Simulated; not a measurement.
# Monolayer GaGeTe: surface electronic structure, part 4 of 4

Aim: the bands that angle-resolved photoemission would see on monolayer GaGeTe, and the vacuum level.

DFT, r2SCAN, plane-wave PAW, default files, scalar-relativistic (the session's first sound run).

So far, gap on the k-mesh (eV): step 2 (the crystal that the slab is cut from) 0.597.

## 5. With spin–orbit coupling

This step: DFT, r2SCAN, plane-wave PAW, default files, with spin-orbit coupling.

Spin–orbit coupling splits and shifts levels of heavy atoms, so the bands are solved again with spinors.

The input, input.yaml:

```yaml
crystal:
  lattice:
    - [4.0529031654, -3.0e-10, 0.0]
    - [-2.0264515824, 3.5099171004, 0.0]
    - [0.0, 0.0, 23.1850484881]
  atoms:
    - { symbol: Te, position: [0.6666666667, 0.3333333333, 0.6759146093] }
    - { symbol: Ga, position: [0.3333333333, 0.6666666667, 0.6217254049] }
    - { symbol: Ge, position: [0.3333333333, 0.6666666667, 0.5171367503] }
    - { symbol: Ge, position: [0.0, 0.0, 0.4828632497] }
    - { symbol: Ga, position: [0.0, 0.0, 0.3782745951] }
    - { symbol: Te, position: [0.6666666667, 0.3333333333, 0.3240853907] }
kpoints:
  mp_grid: { grid: [6, 6, 1] }
  band_path:
    path:
      - [0.3333333333333, 0.3333333333333, 0.0]
      - [0.0, 0.0, 0.0]
      - [0.5, 0.0, 0.0]
      - [0.3333333333333, 0.3333333333333, 0.0]
    npoints: 20
scf:
  occupations: { method: fermi_dirac, width: 0.02 }
  n_extra_bands: 20
hamiltonian:
  xc: r2scan
  pseudopotentials: { kind: paw_fr }
output:
  forces: true
  write_potential: true
  volumetric_format: []
  fatbands: true
magnetization:
  noncollinear: true
  spin_orbit: true
```

The run is started by

```bash
> dft run input.yaml --threads 4 --pin off --max-ram 12288MiB --backend cpu --events-out ev --progress --plain --runs-dir out
```

Numbers of over 12 decimals in the logs are rounded to 6 here.

The program printed:

```text
[...]
non-collinear run that drives no moment, with spin-orbit: no starting moment large enough to seed its density (crystal.atoms[].spin), no starting occupations that ask for one, no magnetisation constraint and no magnetic field, so the semilocal B_xc is pinned to zero
Crystal: 6 atoms, lattice volume = 329.816 Å³
Basis set: ecut = 500 eV, 8407 PW (Γ), exchange–correlation on 120×120×720 points (64 copies of the dense FFT grid, shifted against one another)
Bands: 106, of which v1, the nominal top of the filled ones, is band 86 counted from 1 (85 counted from 0)
Symmetry: 12 space group operations + 12 with time reversal
[...]
k-points: 7 of 36
Projection manifold: j_resolved (fully-relativistic pseudo-atomic orbitals)
[...]
SCF iter   1: F=—  HF=-30144.410240 eV  |F-HF|=—  |Δ(HF+E_count)|=         —  Δρ=2.12e-2  dr2=1.73e0  dr2_τ=3.24e-3  dr2_m=0.00e0 (ungated)  ethr=1.99e-3  |M|=0.00e0 ∫|m|=0.00e0 μB  |m|>n=0.0e0 m-floor=0.0e0 τ_xc=0.0e0  β_m=0.30  ⟨swp⟩=2.9  Hψ=2188  notcnv=0
[...]
spin=Noncollinear: Resta preconditioning applied to the charge; magnetization (m_x, m_y, m_z) channels mix plain (no charge-response kernel on spin).
SCF iter   2: F=—  HF=-30144.412977 eV  |F-HF|=—  |Δ(HF+E_count)|=   2.74e-3  Δρ=1.57e-2  dr2=6.39e-1  dr2_τ=1.24e-3  dr2_m=0.00e0 (ungated)  ethr=1.99e-3  |M|=0.00e0 ∫|m|=0.00e0 μB  |m|>n=0.0e0 m-floor=0.0e0 τ_xc=0.0e0  β_m=0.51  ⟨swp⟩=3.4  Hψ=672  notcnv=0  defer=30
[...]
SCF iter   9: F=-30144.486862 eV  HF=-30144.486862 eV  |F-HF|=1.91e-8  |Δ(HF+E_count)|=   9.54e-7  Δρ=1.83e-6  dr2=2.29e-8  dr2_τ=1.12e-10  dr2_m=0.00e0 (ungated)  ethr=1.16e-10  |M|=0.00e0 ∫|m|=0.00e0 μB  |m|>n=0.0e0 m-floor=0.0e0 τ_xc=0.0e0  ⟨swp⟩=17.9  Hψ=3143  notcnv=0
SCF 1 converged in 9 iterations: F = -30144.486862 eV  dr2 = 2.29e-8
[...]
SCF converged after 9 iterations
Magnetization: |M| = 0.0000 μB,  M = (+0.0000, +0.0000, +0.0000) μB
Absolute magnetization: 0.0000 μB (∫|m|)
  site 0: m = (+0.0000, +0.0000, +0.0000) μB, |m| = 0.0000 μB  (R = 1.10 Å)
  site 1: m = (+0.0000, +0.0000, +0.0000) μB, |m| = 0.0000 μB  (R = 1.00 Å)
  site 2: m = (+0.0000, +0.0000, +0.0000) μB, |m| = 0.0000 μB  (R = 1.00 Å)
  site 3: m = (+0.0000, +0.0000, +0.0000) μB, |m| = 0.0000 μB  (R = 1.00 Å)
  site 4: m = (+0.0000, +0.0000, +0.0000) μB, |m| = 0.0000 μB  (R = 1.00 Å)
  site 5: m = (+0.0000, +0.0000, +0.0000) μB, |m| = 0.0000 μB  (R = 1.10 Å)
Free energy (F): -30144.486862 eV
[...]
Internal energy: -30144.486862 eV  (E = F + TS)
E sigma→0 (E₀):  -30144.486862 eV
Fermi energy:    1.666284 eV
[...]
--- Forces (eV/Å), atoms counted from 1 ---
  atom   1  Te     0.00000000    -0.00000000     0.04736909
  atom   2  Ga     0.00000000    -0.00000000     0.01472839
  atom   3  Ge     0.00000000    -0.00000000     0.00492772
  atom   4  Ge    -0.00000000     0.00000000    -0.00492772
  atom   5  Ga    -0.00000000     0.00000000    -0.01472839
  atom   6  Te    -0.00000000     0.00000000    -0.04736909
  max |Σ_I F_I| component: 1.39e-17 eV/Å
--- Band table (eV; the first three rows and the last of 7) ---
  k-point 0: bands = [... 82 lower, 1.0126, 1.0126, 1.0831, 1.0831, 2.2488, 2.2488, 2.9564, 2.9564, ... 16 higher]
  k-point 1: bands = [... 82 lower, 0.4203, 0.4203, 0.8928, 0.8928, 3.2985, 3.2985, 3.6482, 3.6482, ... 16 higher]
  k-point 2: bands = [... 82 lower, -0.2538, -0.2538, 0.1986, 0.1986, 2.6984, 2.6984, 3.1575, 3.1575, ... 16 higher]
  k-point 6: bands = [... 82 lower, -1.0480, -1.0480, -0.7159, -0.7159, 3.3531, 3.3531, 3.4792, 3.4792, ... 16 higher]
```

The job ended after 3.6 min (4 threads of Intel Xeon Platinum 8375C at 2.90GHz (Ice Lake), shared host; peak memory 4.5 GiB; 14 min of CPU time).

This step gave:

```yaml
free_energy: -30144.4869 eV
fermi_energy: 1.666 eV
gap_on_the_k_mesh: 1.166 eV
gap_on_the_path: 1.163 eV
least_direct_gap_on_the_path: 1.166 eV
valence_top_on_path: 0.0031 eV
ionisation_potential_upper_face: 5.064 eV
upper_vacuum_level_less_the_lowest_empty_level_kohn_sham_affinity: 3.899 eV
ionisation_potential_lower_face: 5.064 eV
```

Electronic bands along the path, in eV, zero at the valence-band maximum; v1 is the highest filled band, c1 the lowest empty one:

```csv
point,v4,v3,v2,v1,c1,c2,c3,c4
K,-2.13,-2.13,-1.80,-1.80,2.27,2.27,2.40,2.40
halfway,-1.63,-1.63,-0.55,-0.55,2.52,2.52,3.19,3.19
Γ,-0.07,-0.07,0.00,0.00,1.17,1.17,1.87,1.87
halfway,-1.02,-1.02,-0.54,-0.54,1.99,1.99,2.23,2.23
M,-1.64,-1.64,-1.18,-1.18,1.53,1.53,1.88,1.88
halfway,-1.81,-1.81,-1.41,-1.41,2.02,2.02,2.48,2.48
K,-2.13,-2.13,-1.80,-1.80,2.27,2.27,2.40,2.40
```

The two runs compared:

| quantity | this run | base run | difference |
| --- | --- | --- | --- |
| ionisation potential, upper face (eV) | 5.0643 | 5.1494 | -0.0851 |
| upper vacuum level less the lowest empty level (Kohn–Sham affinity) (eV) | 3.8986 | 3.9059 | -0.00730 |
| gap on the path (eV) | 1.1626 | 1.2435 | -0.0809 |
| gap on the k-mesh (eV) | 1.1657 | 1.2905 | -0.125 |

The two runs differ clearly in the gap on the k-mesh: 1.17 eV against 1.29 eV.

## 6. Density and potential on the grid

This step: DFT, r2SCAN, plane-wave PAW, default files, scalar-relativistic.

The density, the localisation function and the potential are written on the grid, to look at the bonding.

input.yaml, as its differences from that of step 5:

```diff
@@ -14,22 +14,13 @@
   mp_grid: { grid: [6, 6, 1] }
-  band_path:
-    path:
-      - [0.3333333333333, 0.3333333333333, 0.0]
-      - [0.0, 0.0, 0.0]
-      - [0.5, 0.0, 0.0]
-      - [0.3333333333333, 0.3333333333333, 0.0]
-    npoints: 20
 scf:
   occupations: { method: fermi_dirac, width: 0.02 }
-  n_extra_bands: 20
+  n_extra_bands: 8
 hamiltonian:
   xc: r2scan
-  pseudopotentials: { kind: paw_fr }
+  pseudopotentials: { kind: paw }
 output:
   forces: true
+  write_density: true
   write_potential: true
-  volumetric_format: []
-  fatbands: true
-magnetization:
-  noncollinear: true
-  spin_orbit: true
+  elf: true
+  volumetric_format: npy
```

The program printed:

```text
[...]
Crystal: 6 atoms, lattice volume = 329.816 Å³
Basis set: ecut = 500 eV, 8407 PW (Γ), exchange–correlation on 120×120×720 points (64 copies of the dense FFT grid, shifted against one another)
Bands: 51, of which v1, the nominal top of the filled ones, is band 43 counted from 1 (42 counted from 0)
Symmetry: 12 space group operations
[...]
k-points: 7 of 36
[...]
SCF iter   1: F=—  HF=-30177.668981 eV  |F-HF|=—  |Δ(HF+E_count)|=         —  Δρ=4.94e-3  dr2=4.13e-2  dr2_τ=1.03e-2  ethr=1.77e-3  ⟨swp⟩=7.7  Hψ=1428  notcnv=0
[...]
SCF iter   8: F=-30177.697858 eV  HF=-30177.697858 eV  |F-HF|=6.65e-8  |Δ(HF+E_count)|=   4.02e-7  Δρ=3.58e-6  dr2=5.02e-8  dr2_τ=6.36e-10  ethr=1.16e-10  ⟨swp⟩=17.7  Hψ=2722  notcnv=0
SCF 1 converged in 8 iterations: F = -30177.697858 eV  dr2 = 5.02e-8
[...]
SCF converged after 8 iterations
Free energy (F): -30177.697858 eV
[...]
Internal energy: -30177.697858 eV  (E = F + TS)
E sigma→0 (E₀):  -30177.697858 eV
Fermi energy:    1.600244 eV
[...]
--- Forces (eV/Å), atoms counted from 1 ---
  atom   1  Te     0.00000000    -0.00000000     0.03991291
  atom   2  Ga    -0.00000000     0.00000000     0.01978869
  atom   3  Ge     0.00000000    -0.00000000     0.00679871
  atom   4  Ge    -0.00000000     0.00000000    -0.00679871
  atom   5  Ga     0.00000000    -0.00000000    -0.01978869
  atom   6  Te    -0.00000000     0.00000000    -0.03991291
  max |Σ_I F_I| component: 4.05e-18 eV/Å
--- Band table (eV; the first three rows and the last of 7) ---
  k-point 0: bands = [... 39 lower, 0.3178, 0.8620, 0.8620, 0.9545, 2.2450, 2.9458, 3.5406, 4.4225, ... 4 higher]
  k-point 1: bands = [... 39 lower, -0.3092, -0.1312, 0.4339, 0.8483, 3.2991, 3.6517, 4.0339, 4.7239, ... 4 higher]
  k-point 2: bands = [... 39 lower, -0.8658, -0.8060, -0.2299, 0.1443, 2.6997, 3.1537, 3.6121, 4.0414, ... 4 higher]
  k-point 6: bands = [... 39 lower, -1.1494, -1.1494, -1.0705, -0.7446, 3.4189, 3.4189, 4.6695, 5.0986, ... 4 higher]
```

Wall time 6.5 s (4 threads); peak memory 1.5 GiB.

Numbers from this step:

```
free energy                                                         : -30177.6979 eV
Fermi energy                                                        : 1.600 eV
gap on the k-mesh                                                   : 1.291 eV
ionisation potential, upper face                                    : 5.196 eV
upper vacuum level less the lowest empty level (Kohn–Sham affinity) : 3.906 eV
ionisation potential, lower face                                    : 5.196 eV
```

Valence density in the ca plane at fractional y = 0.000, with atoms of Ge and Ga within 0.2 Å of it. It is the smooth field of the valence electrons, not physical close to the nuclei.

Ten steps, logarithmic in the rise over the least value, from '0' (0 e/Å³) to '9' (38 e/Å³), each cell a mean:
```
00137852124873100000000000000000000000000000
00113321112332100000000000000000000000000000
00111100001111000000000000000000000000000000
01110000000011000000001110000000000000000000
11110000000000000000111111000000000000000000
11110000000000000000111111000000000000000000
01110000000001000000011110000000000000000000
00111000000111000000000000000000000000000000
00112211011221100000000000000000000000000000
00125631113652100000000000000000000000000000
00148962125994100000000000000000000000000000
```
Columns run along c (16.0 Å, from fractional 0.30 to 0.99 of the cell), rows up along a (4.1 Å). Atoms in or near the plane, at fractional coordinates: Ge at (0.48, 0.00), Ga at (0.38, 0.00).

ELF in the ca plane at fractional y = 0.000, with atoms of Ge and Ga within 0.2 Å of it. It is the smooth field of the valence electrons, not physical close to the nuclei.

Ten even steps from '0' (0.00) to '9' (0.72), each cell a mean:
```
00000000000000123210149830025520000000000000
00000000000001234322348853356520001122211000
00000000000134567643346666788631112456655421
00000000002578888875322346887532234688888763
00000000014799988875200024666544445799999985
00000000024799987875200014665554445799999986
00000000013689988875311135786543335799999874
00000000001356778864334456898632123577777642
00000000000012356433358755567621011234333210
00000000000000123311249842135520000011000000
00000000000000022202049830014520000000000000
```
Columns run along c (16.0 Å, from fractional 0.09 to 0.78 of the cell), rows up along a (4.1 Å). Atoms in or near the plane, at fractional coordinates: Ge at (0.48, 0.00), Ga at (0.38, 0.00).

Electrostatic potential energy in the ca plane at fractional y = 0.000, with atoms of Ge and Ga within 0.2 Å of it. With pseudopotentials it is smooth inside the atoms' cores, unlike the true potential.

Ten even steps from '0' (-22 eV) to '9' (6 eV), each cell a mean:
```
99999999999999986100026400003799999999999999
99999999999999987410157730016899999999999999
99999999999999988765678875568899998888889999
99999999999999877788899988888899988887788999
99999999999998766789999999877889887776678999
99999999999998766789999999877889887776678999
99999999999998877788999998887889988777778999
99999999999999888777789887778899988888889999
99999999999999988632368752247899999999999999
99999999999999987200037510004899999999999999
99999999999999986100016400002799999999999999
```
Columns run along c (16.0 Å, from fractional 0.09 to 0.78 of the cell; values clipped at the 3rd and 97th percentile), rows up along a (4.1 Å). Atoms in or near the plane, at fractional coordinates: Ge at (0.48, 0.00), Ga at (0.38, 0.00).

## 7. Spin texture

This step: DFT, r2SCAN, plane-wave PAW, default files, with spin-orbit coupling.

Spinor states on a small grid round the zone centre. With an inversion centre and no moments every level is a pair of opposite spins, so no net spin is expected.

input.yaml, as its differences from that of step 6:

```diff
@@ -14,13 +14,27 @@
   mp_grid: { grid: [6, 6, 1] }
+  band_path:
+    path:
+      - [-0.2580158, -0.0944403, 0.0]
+      - [-0.1935119, -0.1266923, 0.0]
+      - [-0.1290079, -0.1589443, 0.0]
+      - [-0.064504, -0.1911963, 0.0]
+      - [0.0, -0.2234483, 0.0]
+      - [0.064504, -0.2557002, 0.0]
+      # [... 73 more points ...]
+      - [0.1935119, 0.1266923, 0.0]
+      - [0.2580158, 0.0944403, 0.0]
+    npoints: 1
 scf:
   occupations: { method: fermi_dirac, width: 0.02 }
-  n_extra_bands: 8
+  n_extra_bands: 20
 hamiltonian:
   xc: r2scan
-  pseudopotentials: { kind: paw }
+  pseudopotentials: { kind: paw_fr }
 output:
   forces: true
-  write_density: true
   write_potential: true
-  elf: true
-  volumetric_format: npy
+  volumetric_format: []
+  fatbands: true
+magnetization:
+  noncollinear: true
+  spin_orbit: true
```

The program printed:

```text
[...]
Crystal: 6 atoms, lattice volume = 329.816 Å³
Basis set: ecut = 500 eV, 8407 PW (Γ), exchange–correlation on 120×120×720 points (64 copies of the dense FFT grid, shifted against one another)
Bands: 106, of which v1, the nominal top of the filled ones, is band 86 counted from 1 (85 counted from 0)
Symmetry: 12 space group operations + 12 with time reversal
[...]
k-points: 7 of 36
Projection manifold: j_resolved (fully-relativistic pseudo-atomic orbitals)
[...]
SCF iter   9: F=-30144.486862 eV  HF=-30144.486862 eV  |F-HF|=1.91e-8  |Δ(HF+E_count)|=   9.54e-7  Δρ=1.83e-6  dr2=2.29e-8  dr2_τ=1.12e-10  dr2_m=0.00e0 (ungated)  ethr=1.16e-10  |M|=0.00e0 ∫|m|=0.00e0 μB  |m|>n=0.0e0 m-floor=0.0e0 τ_xc=0.0e0  ⟨swp⟩=17.9  Hψ=3143  notcnv=0
SCF 1 converged in 9 iterations: F = -30144.486862 eV  dr2 = 2.29e-8
[...]
SCF converged after 9 iterations
Magnetization: |M| = 0.0000 μB,  M = (+0.0000, +0.0000, +0.0000) μB
Absolute magnetization: 0.0000 μB (∫|m|)
  site 0: m = (+0.0000, +0.0000, +0.0000) μB, |m| = 0.0000 μB  (R = 1.10 Å)
  site 1: m = (+0.0000, +0.0000, +0.0000) μB, |m| = 0.0000 μB  (R = 1.00 Å)
  site 2: m = (+0.0000, +0.0000, +0.0000) μB, |m| = 0.0000 μB  (R = 1.00 Å)
  site 3: m = (+0.0000, +0.0000, +0.0000) μB, |m| = 0.0000 μB  (R = 1.00 Å)
  site 4: m = (+0.0000, +0.0000, +0.0000) μB, |m| = 0.0000 μB  (R = 1.00 Å)
  site 5: m = (+0.0000, +0.0000, +0.0000) μB, |m| = 0.0000 μB  (R = 1.10 Å)
Free energy (F): -30144.486862 eV
[...]
Internal energy: -30144.486862 eV  (E = F + TS)
E sigma→0 (E₀):  -30144.486862 eV
Fermi energy:    1.666284 eV
[...]
--- Forces (eV/Å), atoms counted from 1 ---
  atom   1  Te     0.00000000    -0.00000000     0.04736909
  atom   2  Ga     0.00000000    -0.00000000     0.01472839
  atom   3  Ge     0.00000000    -0.00000000     0.00492772
  atom   4  Ge    -0.00000000     0.00000000    -0.00492772
  atom   5  Ga    -0.00000000     0.00000000    -0.01472839
  atom   6  Te    -0.00000000     0.00000000    -0.04736909
  max |Σ_I F_I| component: 1.39e-17 eV/Å
--- Band table (eV; the first three rows and the last of 7) ---
  k-point 0: bands = [... 82 lower, 1.0126, 1.0126, 1.0831, 1.0831, 2.2488, 2.2488, 2.9564, 2.9564, ... 16 higher]
  k-point 1: bands = [... 82 lower, 0.4203, 0.4203, 0.8928, 0.8928, 3.2985, 3.2985, 3.6482, 3.6482, ... 16 higher]
  k-point 2: bands = [... 82 lower, -0.2538, -0.2538, 0.1986, 0.1986, 2.6984, 2.6984, 3.1575, 3.1575, ... 16 higher]
  k-point 6: bands = [... 82 lower, -1.0480, -1.0480, -0.7159, -0.7159, 3.3531, 3.3531, 3.4792, 3.4792, ... 16 higher]
```

It took 3.8 min on 4 threads; peak memory 5.1 GiB; 15 min of CPU time.

This step gave:

```yaml
free_energy: -30144.4869 eV
fermi_energy: 1.666 eV
gap_on_the_k_mesh: 1.166 eV
ionisation_potential_upper_face: 5.064 eV
upper_vacuum_level_less_the_lowest_empty_level_kohn_sham_affinity: 3.899 eV
ionisation_potential_lower_face: 5.064 eV
```

The spin that the program lists for each member of a degenerate pair is arbitrary, and the pair's sum vanishes, so no texture is drawn.

## 8. What came out

```json
{
 "ionisation potential": "5.15 eV",
 "electron affinity (Kohn–Sham)": "3.91 eV"
}
```

The valence top of monolayer GaGeTe lies 5.15 eV below the vacuum and the lowest empty level 3.91 eV without spin–orbit coupling (5.06 and 3.90 eV with it). The gap on the path is indirect, from a point between K and Γ to Γ; with spin–orbit coupling it is nearly direct (the least direct gap, at Γ, is within 0.03 eV), 1.16 eV. The scalar-relativistic gap is 0.65 eV wider than in the crystal as given, the usual direction, since the bands that disperse along the stacking narrow in few sheets; relaxation of the sheet may add to it. At 21.2 eV the valence spectrum has its highest listed peaks within 10.8 eV at 1.2 eV (Te 5p), 2.1 eV (Te 5p) and 2.9 eV (Te 5p). At 1486.7 eV the valence spectrum has its highest listed peaks within 13 eV at 1.2 eV (Te 5p), 2.1 eV (Te 5p), 3.0 eV (Te 5p), 6.3 eV (mixed, Ga 4s leading) and 11.2 eV (Te 5s), and the deeper Ga 3d line at 15.2 eV is higher still (without the spin–orbit splitting that a measurement shows). The shell named is the one with most of the intensity, cross sections included, not always the one with most states there. In the main run, from 1486.7 eV towards hard X-rays the Te 5s share grows by 20 points, as its cross section falls more slowly with photon energy than those of the shells it gains on. With spin-orbit coupling on, the ionisation potential moves from 5.15 to 5.06 eV. The structure comes from a computed Materials Project entry, not from a measurement. Where the k-mesh misses a band edge that the path finds, ionisation potential and affinity are moved to the path's edges (step: bands). Semilocal functionals put filled localised shells such as Ga 3d too near the top of the filled states. The affinity uses the Kohn–Sham gap, which is too small, so the true affinity is lower and the true ionisation potential usually higher.

[Logs are printed without paths, hosts, clocks, repeated set-up lines and the standing remarks that a program may print on its own settings, such as how far it seeks lower states.]

[Hosts, paths, dates, database ids (printed as entryN), source tags and the programs' standing remarks are cut or masked in the printed files.]

[Maps of the electrostatic potential energy from the program leave out the sawtooth potential of an applied field or a dipole correction, so their vacuum need not be flat; work functions include it.]
